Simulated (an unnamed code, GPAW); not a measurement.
# SiI2 (model structure) sheet: optical absorption, part 2 of 2

Aim: how much light one layer of SiI2 (model structure) absorbs, and at which energies. The structure is a model built here, which may or may not match a known phase. The cell is first relaxed with the unnamed code.

GPAW 26.7.0; DFT, revPBE, plane-wave PAW (GPAW data sets), scalar-relativistic, RPA, optical limit.

So far: Starting point; Relaxation.

**3. Ground state**

First the ground state: is it a metal or has it a gap?

This step: DFT, revPBE, plane-wave PAW (GPAW data sets), scalar-relativistic, ground state (GPAW 26.7.0).

The cell differs from the one that the last finished run ended in (c 30.452 → 19.395 Å).

gs.py reads:

```python
from ase import Atoms
from ase.dft.bandgap import bandgap
from gpaw import GPAW, PW, FermiDirac

atoms = Atoms(['I', 'I', 'Si'],
              cell=[[4.266980166050, 0.000000000029, 0.000000000000],
                    [-2.133490083050, 3.695313221229, 0.000000000000],
                    [0.000000000000, 0.000000000000, 19.395000000000]],
              scaled_positions=[[0.000000000000, 0.000000000000, 0.587613554200],
                                [0.666666666667, 0.333333333333, 0.412386445800],
                                [0.333333333333, 0.666666666667, 0.500000000000]],
              pbc=[True, True, False])
atoms.calc = GPAW(mode=PW(400), xc='revPBE', kpts={'size': (6, 6, 1), 'gamma': True},
                  occupations=FermiDirac(0.05), maxiter=150, txt='gs.txt')
print('energy (eV)', atoms.get_potential_energy())
print('Fermi level (eV)', atoms.calc.get_fermi_level())
print('valence electrons', atoms.calc.get_number_of_electrons())
print('gap (eV)', bandgap(atoms.calc, output=None)[0])
print('direct gap (eV)', bandgap(atoms.calc, direct=True, output=None)[0])
atoms.calc.write('gs.gpw')
```

The run is started by

```
OMP_NUM_THREADS=1 python gs.py
```

Numbers of over 12 decimals in the logs are rounded to 6 here.

Log:

```text
__  _  _
 | _ |_)|_||  |
 |__||  | ||/\| - 26.7.0

Versions:
  Python: 3.12.14
  ASE:    3.29.0
  Numpy:  2.5.5
  Scipy:  1.18.1
  Libxc:  7.0.0

Input parameters:
  mode=PW(ecut=400.0),
  kpts=MonkhorstPack(size=(6, 6, 1), gamma=True),
  maxiter=150,
  occupations=Occupations(name='fermi-dirac', width=0.05, fixmagmom=False),
  xc=XC(name='revPBE')

Diagonalizing LCAO Hamiltonian
Converting LCAO to pw mode

       I
         Si

             I

Atoms  # Å, Bohr magnetons
|   | symbol |         x |        y |         z |    initial magnetic moments |
| 0 |      I |  0.000000 | 0.000000 | 11.396765 | ( 0.0000,  0.0000,  0.0000) |
| 1 |      I |  2.133490 | 1.231771 |  7.998235 | ( 0.0000,  0.0000,  0.0000) |
| 2 |     Si | -0.000000 | 2.463542 |  9.697500 | ( 0.0000,  0.0000,  0.0000) |

Unit cell  # Å
| periodic |         x |        y |         z |   lengths |     angles |
|      yes |  4.266980 | 0.000000 |  0.000000 |  4.266980 |  90.000000 |
|      yes | -2.133490 | 3.695313 |  0.000000 |  4.266980 |  90.000000 |
|       no |  0.000000 | 0.000000 | 19.395000 | 19.395000 | 120.000000 |

Number of symmetries: 6
Symmetry operations  # r_c * U_cc + t_c -> r_c
|   | kind |            matrix            |
| 0 |  σ   |  1, 1, 0,  0,-1, 0,  0, 0, 1 |
| 1 |  E   |  1, 0, 0,  0, 1, 0,  0, 0, 1 |
| 2 |  C3  |  0, 1, 0, -1,-1, 0,  0, 0, 1 |
| 3 |  σ   |  0,-1, 0, -1, 0, 0,  0, 0, 1 |
| 4 |  σ   | -1, 0, 0,  1, 1, 0,  0, 0, 1 |
| 5 |  C3  | -1,-1, 0,  1, 0, 0,  0, 0, 1 |

BZ-sampling:
  Number of BZ points: 36
  Number of IBZ points: 7

  Monkhorst-Pack size: [6, 6, 1]
  Monkhorst-Pack shift: [0.083333, 0.083333, 0.0]

K-points  # in reciprocal-cell coordinates
|   |                                coordinates |     weight |
| 0 | (  0.00000000,   0.00000000,   0.00000000) | 0.02777778 |
| 1 | (  0.16666667,   0.00000000,   0.00000000) | 0.16666667 |
| 2 | (  0.33333333,  -0.16666667,   0.00000000) | 0.16666667 |
| 3 | (  0.33333333,   0.00000000,   0.00000000) | 0.16666667 |
| 4 | (  0.33333333,   0.33333333,   0.00000000) | 0.05555556 |
| 5 | (  0.50000000,   0.33333333,   0.00000000) | 0.33333333 |
| 6 | (  0.50000000,   0.50000000,   0.00000000) | 0.08333333 |

Plane wave coefficients: 5574
Cutoff: 400.0 eV

Spin-components: 1 (collinear spins)
Bands:           12
Projectors:      15
Spin-degeneracy: 2
Datatype:        complex128

Parallelization:
  kpt:    1
  domain: 1
  band:   1

Density:
  Valence electrons: 18.0
  Components: 1
  Grid points: [20 20 90]
  Charge: 0.0  # |e|

Potential:
  Grid points: [20 20 90]

species:
  I:
    name:    Iodine
    id:
    Z:       53.0
    valence: 7
    core:    46
    charge:  0.0  # [|e|]
    compensation charges:
      type: gauss
      rc: 0.37  # [Å]
      lmax: 2
    cutoffs:
      filter: 2.06  # [Å]
      core: 2.90  # [Å]
    projectors
    | kind |    occ | energy [eV] | rcut [Å] |
    |   5s |  2.000 |     -17.322 |    1.164 |
    |   5p |  5.000 |      -7.047 |    1.164 |
    |    s |        |       9.889 |    1.164 |
    |    p |        |      20.164 |    1.164 |
    |    d |        |       0.000 |    1.164 |

    Using partial waves for I as LCAO basis

  Si:
    name:    Silicon
    id:
    Z:       14.0
    valence: 4
    core:    10
    charge:  0.0  # [|e|]
    compensation charges:
      type: gauss
      rc: 0.33  # [Å]
      lmax: 2
    cutoffs:
      filter: 1.86  # [Å]
      core: 2.06  # [Å]
    projectors
    | kind |    occ | energy [eV] | rcut [Å] |
    |   3s |  2.000 |     -10.782 |    1.058 |
    |   3p |  2.000 |      -4.060 |    1.058 |
    |    s |        |      16.430 |    1.058 |
    |    p |        |      23.151 |    1.058 |
    |    d |        |       0.000 |    1.058 |

    Using partial waves for Si as LCAO basis

Reference energy: -394983.905782  # eV

eigensolver:
  PPCG
  Converge bands: occupied
  niter=2

density mixing:
  MSR1-Mixer
  Pratt-step length: 0.05
  Maximum mixing coefficient: 0.75
  Old densities: 10
  SVD Regularization: 0.005
  Good broyden scale: 1.0
  Trust region scale: 1.0
  Backstep threshold: 4.0
  History deletion threshold: 6.0
  Fourier metric: weight=20.0, sigma=0.015

occupation numbers:
  Fermi-Dirac:
    width: 0.0500  # eV

poisson solver:
  ecut: 3200.0  # eV

xc functional:
  name: revPBE with 2 nearest neighbor stencil

convergence criteria:
- Maximum [total energy] change in last 3 cyles: 0.0005 eV / valence electron
- Maximum integral of absolute [dens]ity change: 0.0001 electrons / valence electron
- Maximum integral of absolute [eigenst]ate change: 4e-08 eV^2 / valence electron
maximum number of iterations: 150

SCF iterations
|iter     |      energy | eigst |  dens |
|iter:   1||   -7.876231 | -0.59 |       |
|iter:   2||   -7.877964 | -2.37 | -1.39 |
|iter:   3||   -7.870062c| -3.04 | -1.43 |
|iter:   4||   -7.869945c| -3.41 | -1.80 |
|iter:   5||   -7.870549c| -4.44 | -2.37 |
|iter:   6||   -7.870664c| -5.08 | -2.67 |
|iter:   7||   -7.870710c| -5.66 | -3.16 |
|iter:   8||   -7.870685c| -6.21 | -3.26 |
|iter:   9||   -7.870686c| -7.23 | -3.95 |
|iter:  10||   -7.870686c| -8.11c| -4.49c|

Converged in 10 steps
Energy contributions relative to reference atoms: (reference = -394983.905782)

Energy contributions:
  Kinetic:           8.578319
  Coulomb:          -9.693242
  Zero:             -0.032281
  External:          0.000000
  Xc:               -6.723482
  Entropy:          -0.000000
  Spinorbit:         0.000000
  ----------------------------
  Free energy:      -7.870686
  Extrapolated:     -7.870686

dipole moment: (-9.866238, -18.414729, 0.000158)  # |e|*Ang

Fermi level: -1.579
Eigenvalues  # (at kpt = [0.000, 0.000, 0.000])
| band index |      eig [eV] | occ [0-2] |
|          0 |       -15.283 |     2.000 |
|          1 |       -14.608 |     2.000 |
|          2 |        -8.555 |     2.000 |
|          3 |        -4.206 |     2.000 |
|          4 |        -3.920 |     2.000 |
|          5 |        -3.920 |     2.000 |
|          6 |        -3.750 |     2.000 |
|          7 |        -3.750 |     2.000 |
|          8 |        -3.038 |     2.000 |
|          9 |        -0.759 |     0.000 |
|         10 |        -0.153 |     0.000 |
|         11 |        -0.153 |     0.000 |

Gap: 1.754 eV
Transition (v -> c):
  (s=0, k=1, n=8, [0.17, 0.00, 0.00]) -> (s=0, k=0, n=9, [0.00, 0.00, 0.00])
Direct/indirect transitions are different
Direct gap: 2.191 eV
Transition at: (s=0, k=1, n=8, [0.17, 0.00, 0.00])
vacuum-level: 3.027  # V

--- standard output ---
energy (eV) -7.870686
Fermi level (eV) -1.579421
valence electrons 18.0
gap (eV) 1.753546
direct gap (eV) 2.191315
```

Hardware: 1 thread of Arm Neoverse V2, shared host.

This step gave:

```
energy                 : -7.871 eV
Fermi energy           : -1.579 eV
gap on the k-mesh      : 1.754 eV
direct gap on the mesh : 2.191 eV
electrons              : 18
```

There is a gap, 1.75 eV on this mesh (points off the mesh can give less), so no carriers' term is needed.

**4. Bands for the response**

The response needs many more empty bands than the density does.

This step: DFT, revPBE, plane-wave PAW (GPAW data sets), scalar-relativistic, bands at fixed density (GPAW 26.7.0).

nscf.py reads:

```python
from ase.dft.bandgap import bandgap
from gpaw import GPAW, FermiDirac

calc = GPAW('gs.gpw').fixed_density(kpts={'size': (18, 18, 1), 'gamma': True}, nbands=60, convergence={'bands': 54},
                                    occupations=FermiDirac(0.001), txt='nscf.txt')
print('gap (eV)', bandgap(calc, output=None)[0])
print('direct gap (eV)', bandgap(calc, direct=True, output=None)[0])
print('top band over the Fermi level (eV)', min(calc.get_eigenvalues(kpt=k)[53] for k in range(len(calc.get_ibz_k_points()))) - calc.get_fermi_level())
calc.write('full.gpw', mode='all')
```

The run is started by

```
OMP_NUM_THREADS=1 python nscf.py
```

Log:

```text
Diagonalizing LCAO Hamiltonian
Converting LCAO to pw mode
convergence criteria:
- Maximum integral of absolute [eigenst]ate change: 4e-08 eV^2 / valence electron
maximum number of iterations: 150

SCF iterations
|iter     |      energy | eigst |  dens |
|iter:   1||             | +3.68 |       |
|iter:   2||             | +2.29 |       |
|iter:   3||             | +1.26 |       |
|iter:   4||             | +0.02 |       |
|iter:   5||             | -1.03 |       |
|iter:   6||             | -1.86 |       |
|iter:   7||             | -2.62 |       |
|iter:   8||             | -3.34 |       |
|iter:   9||             | -4.06 |       |
|iter:  10||             | -4.78 |       |
|iter:  11||             | -5.47 |       |
|iter:  12||             | -6.12 |       |
|iter:  13||             | -6.68 |       |
|iter:  14||             | -7.15 |       |
|iter:  15||             | -7.64c|       |
SCF steps: 15
  __  _  _
 | _ |_)|_||  |
 |__||  | ||/\| - 26.7.0

Versions:
  Python: 3.12.14
  ASE:    3.29.0
  Numpy:  2.5.5
  Scipy:  1.18.1
  Libxc:  7.0.0

Input parameters:
  mode=PW(ecut=400.0),
  convergence={'bands': 54},
  gpts=array([20, 20, 90]),
  kpts=MonkhorstPack(size=(18, 18, 1), gamma=True),
  maxiter=150,
  nbands=60,
  occupations=Occupations(name='fermi-dirac', width=0.001, fixmagmom=False),
  parallel={},
  xc=XC(name='revPBE')

--- standard output ---
gap (eV) 1.713558
direct gap (eV) 2.184331
top band over the Fermi level (eV) 16.112560
```

Hardware: 1 thread.

Read-outs, printed or worked out from the files:

| Item | Value |
| --- | --- |
| gap on the k-mesh | 1.714 eV |
| direct gap on the mesh | 2.184 eV |

**5. Dielectric function, RPA**

Local fields let the induced charge screen the field inside the cell, which as a rule lowers ε, most along directions where the density is uneven.

This step: DFT, revPBE, plane-wave PAW (GPAW data sets), scalar-relativistic, RPA, optical limit (GPAW 26.7.0).

df.py reads:

```python
from gpaw.response.df import DielectricFunction

df = DielectricFunction('full.gpw', frequencies={'type': 'nonlinear', 'domega0': 0.03, 'omega2': 8},
                        ecut=30,
                        eta=0.1,
                        nbands=54,
                        truncation='2D',
                        txt='df.txt')
for direction in ['x', 'z']:
    df.get_polarizability(xc='RPA', direction=direction, filename=f'df_{direction}.csv')
```

The run is started by

```
OMP_NUM_THREADS=1 python df.py
```

Log:

```text
Using integrator: PointIntegrator
NonLinearFrequencyDescriptor(from 0.000 to 31.899 eV, 402 points)
Nonperiodic BCs:  [False False  True]
Using integrator: PointIntegrator
NonLinearFrequencyDescriptor(from 0.000 to 31.899 eV, 402 points)
Nonperiodic BCs:  [False False  True]

Calculating chi0 body with:
    Ground state adapter containing:
    Number of spins: 1
    Number of kpoints: 324
    Number of irreducible kpoints: 37
    Number of completely occupied states: 9
    Number of partially occupied states: 9

    Linear response parametrization:
    q_c: [0.0, 0.0, 0.0]
    Number of frequency points: 402
    Planewave cutoff: 30.0
    Number of bands: 54
    Number of planewaves: 95
    Broadening (eta): 0.1

Integrating chi0 body.

Symmetries of q_c:
    Direct symmetries (Uq -> q): 6
    Indirect symmetries (TUq -> q): 6
In total 12 allowed symmetries.

37 groups of equivalent kpoints. 88.580247% reduction.

Integral kind: spectral function

Calculating chi0 optical extensions with:
    Ground state adapter containing:
    Number of spins: 1
    Number of kpoints: 324
    Number of irreducible kpoints: 37
    Number of completely occupied states: 9
    Number of partially occupied states: 9

    Linear response parametrization:
    Number of frequency points: 402
    Planewave cutoff: 30.0
    Number of bands: 54
    Number of planewaves: 95
    Broadening (eta): 0.1
Integrating chi0 head and wings.

Symmetries of q_c:
    Direct symmetries (Uq -> q): 6
    Indirect symmetries (TUq -> q): 6
In total 12 allowed symmetries.

37 groups of equivalent kpoints. 88.580247% reduction.

Integral kind: spectral function wings
```

Read-outs, printed or worked out from the files:

```
static polarisability along x : 4.080 Å
strongest absorbance peak     : 4.008 eV
peak absorbance               : 16.97 %
```

The absorbance of the free sheet, E ∥ x has structure finer than the step of the table below, so its rows give means over 0.5 eV, whole bins alone (the curve runs from 0 to 16.0 eV). Peaks (eV: height): 4.02: 16.9, 5.22: 12.6, 8.15: 8.45.

Values under the direct gap are tails of Lorentzian lines. Absorbance of the free sheet, E ∥ x against photon energy; means over each step:

photon energy (eV), absorbance of the free sheet, E ∥ x (%) and a bar:
```
      0.5        0.0 
      1.0        0.1 
      1.5        0.2 
      2.0        1.2 ##
      2.5        6.2 ############
      3.0       11.0 #####################
      3.5       15.0 #############################
      4.0       15.6 ##############################
      4.5       11.0 #####################
      5.0       10.9 #####################
      5.5        7.4 ##############
      6.0        3.3 ######
      6.5        2.7 #####
      7.0        3.2 ######
      7.5        6.1 ############
      8.0        7.7 ###############
      8.5        7.4 ##############
      9.0        5.9 ###########
      9.5        5.3 ##########
     10.0        5.9 ###########
     10.5        6.3 ############
     11.0        5.8 ###########
     11.5        5.1 ##########
     12.0        4.3 ########
     12.5        4.1 ########
     13.0        3.5 #######
     13.5        3.2 ######
     14.0        3.2 ######
     14.5        2.7 #####
     15.0        2.5 #####
     15.5        2.9 #####
```

The Im polarisability per area has structure finer than the step of the table below, so its rows give means over 0.5 eV, whole bins alone (the curve runs from 0 to 16.0 eV). Peaks (eV: height): E ∥ x 3.38: 8.66, 8.15: 1.78; E ∥ z 7.15: 0.292, 15.63: 1.08.

Values under the direct gap are tails of Lorentzian lines. Table of Im polarisability per area by photon energy; means over each step:

```
photon energy (eV)  E ∥ x (Å)  E ∥ z (Å)
               0.5     0.0347     2.6e-4
               1.0     0.0838     5.4e-4
               1.5      0.189     9.0e-4
               2.0      0.904    0.00239
               2.5       4.11    0.00474
               3.0       6.50    0.00406
               3.5       8.03    0.00622
               4.0       7.35     0.0156
               4.5       4.37     0.0228
               5.0       3.87     0.0171
               5.5       2.33     0.0266
               6.0      0.885     0.0297
               6.5      0.681     0.0691
               7.0      0.730      0.206
               7.5       1.35      0.157
               8.0       1.65      0.167
               8.5       1.48      0.171
               9.0       1.10      0.149
               9.5      0.923      0.150
              10.0      0.991      0.184
              10.5       1.00      0.210
              11.0      0.884      0.249
              11.5      0.736      0.247
              12.0      0.591      0.321
              12.5      0.539      0.433
              13.0      0.435      0.550
              13.5      0.389      0.534
              14.0      0.372      0.469
              14.5      0.303      0.643
              15.0      0.266      0.750
              15.5      0.298      0.908
```

Table of Re polarisability per area by photon energy:

```
photon energy (eV)  E ∥ x (Å)  E ∥ z (Å)
               0.0       4.08      0.424
               0.5       4.16      0.424
               1.0       4.44      0.426
               1.5       5.05      0.430
               2.0       6.61      0.436
               2.5       7.89      0.439
               3.0       5.83      0.447
               3.5       1.61      0.460
               4.0     -0.853      0.475
               4.5      -1.80      0.472
               5.0      -1.32      0.494
               5.5      -3.21      0.506
               6.0      -1.67      0.550
               6.5     -0.849      0.603
               7.0     -0.279      0.651
               7.5      0.241      0.478
               8.0     -0.207      0.538
               8.5     -0.713      0.494
               9.0     -0.810      0.531
               9.5     -0.656      0.557
              10.0     -0.481      0.586
              10.5     -0.662      0.614
              11.0     -0.806      0.605
              11.5     -0.727      0.642
              12.0     -0.698      0.713
              12.5     -0.648      0.744
              13.0     -0.594      0.664
              13.5     -0.516      0.578
              14.0     -0.493      0.606
              14.5     -0.466      0.759
              15.0     -0.348      0.521
              15.5     -0.247      0.645
              16.0     -0.256      0.266
```

**6. What came out**

* static polarisability along x: 4.08 Å
* strongest absorbance peak: 4.01 eV
* peak absorbance: 17.0 %

In words: At this level (revPBE, RPA) the SiI2 sheet has a static in-plane polarisability of 4.08 Å and absorbs 3.1 % of green light at normal incidence. In the base run the highest peak of the absorbance is 17.0 % of normally incident light, at 4.01 eV (E ∥ x, up to 16 eV). On the mesh the gap is 1.71 eV and the least direct gap 2.18 eV, so on this mesh the band edges lie at different points. Excitons and phonon-assisted transitions are missing; revPBE gaps are as a rule too small, which pulls the onset down and the polarisability up. Spin-orbit coupling is left out although heavy atoms are present. The sum runs over mesh points, so small or evenly spaced maxima can still be ripples of the mesh. The curves end at 16 eV, about where the summed bands run out. GPAW gives the polarisability directly, with the Coulomb interaction cut off across the sheet.

[Machine, clock and banner lines and Python warnings are left out of the logs.]

[Logs are printed without paths, hosts, clocks, repeated set-up lines and the standing remarks that a program may print on its own settings, such as how far it seeks lower states.]

[Hosts, paths, dates, database ids (printed as entryN), source tags and the programs' standing remarks are cut or masked in the printed files.]
